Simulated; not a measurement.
Entries from a set of simulations; values are calculated unless marked as measured.

## AlFe3: spectral function in the small cell's zone

The structure is cubic, space group Fm-3m (No. 225). The conventional cell has a = 5.774 Å, b = 5.774 Å, c = 5.774 Å, α = 90.00°, β = 90.00°, γ = 90.00°. Nearest to Fe lie 4 Al at 2.50 Å and 4 Fe at 2.50 Å. Nearest to Fe lie 8 Fe at 2.50 Å. Al has 8 Fe at 2.50 Å nearest. Farther neighbours are not listed.

* method: DFT, r2SCAN, plane-wave PAW, default files, scalar-relativistic
* program: unnamed code
* settings of one run: cutoff 500 eV, 10×10×10 k-mesh, Fermi-Dirac occupations, smearing width 0.05 eV, collinear spin, photon energies (21.2, 40.8, 100, 1486.7, 8047.8) eV, gaussian fwhm 0.3 eV, lorentzian fwhm at zero 0.1 eV, lorentzian slope 0.05 eV per eV, sample temperature 20 K, light unpolarised, analyser angle 54.7 deg from the beam (unpolarised) or the polarisation (linear), emission gaussian fwhm 0.3 eV, DOS k mesh 14×14×14, DOS method tetrahedron, spectral half width 0.15 eV, supercell matrix ([2, 1, 1], [1, 2, 1], [1, 1, 2]), paw, starting moments 3 3 3 0 μB
* cost: 2 runs, 2.6 min in all on 4 threads of Intel Xeon Platinum 8559C (Emerald Rapids), shared host (the runs of this entry)
* notes: The run is spin-polarised, with a total moment of 7.40 μB a cell (absolute 8.49). The program’s warnings: stability check not made. r²SCAN tends to overstate moments in itinerant metals.
* least gap of the main run, on its meshes and path: under 0.05 eV or none
* weight of the stored levels near the edges (6 eV each way at most) held by levels of under half a state: 35 %, in 14.0 levels a point
* strongest listed peak within 13 eV of the zero, at 1486.7 eV: 1.6 eV binding, mostly Fe 3d
* strongest listed peak within 13 eV of the zero, at 21.2 eV: 1.6 eV binding, mostly Fe 3d
* Fe 3d centre of the filled part: -2.68 eV (6.9 states an atom)

In AlFe3, 34 % of the unfolded weight of the stored levels near the edges (6 eV each way at most) lies in levels of weight 0.8 or more, which follow one band of the small cell, and 35 % in levels under 0.5; close or degenerate levels can share a band's weight without a visible splitting, and the cell has no clear gap on its mesh. At 21.2 eV the valence spectrum has its highest listed peaks within 10.8 eV at 0.1 eV (Fe 3d), 1.6 eV (Fe 3d), 2.0 eV (Fe 3d), 2.9 eV (Fe 3d) and 3.8 eV (Fe 3d).

[Hosts, paths, dates, database ids (printed as entryN), source tags and the programs' standing remarks are cut or masked in the printed files.]

[Maps of the electrostatic potential energy from the program leave out the sawtooth potential of an applied field or a dipole correction, so their vacuum need not be flat; work functions include it.]
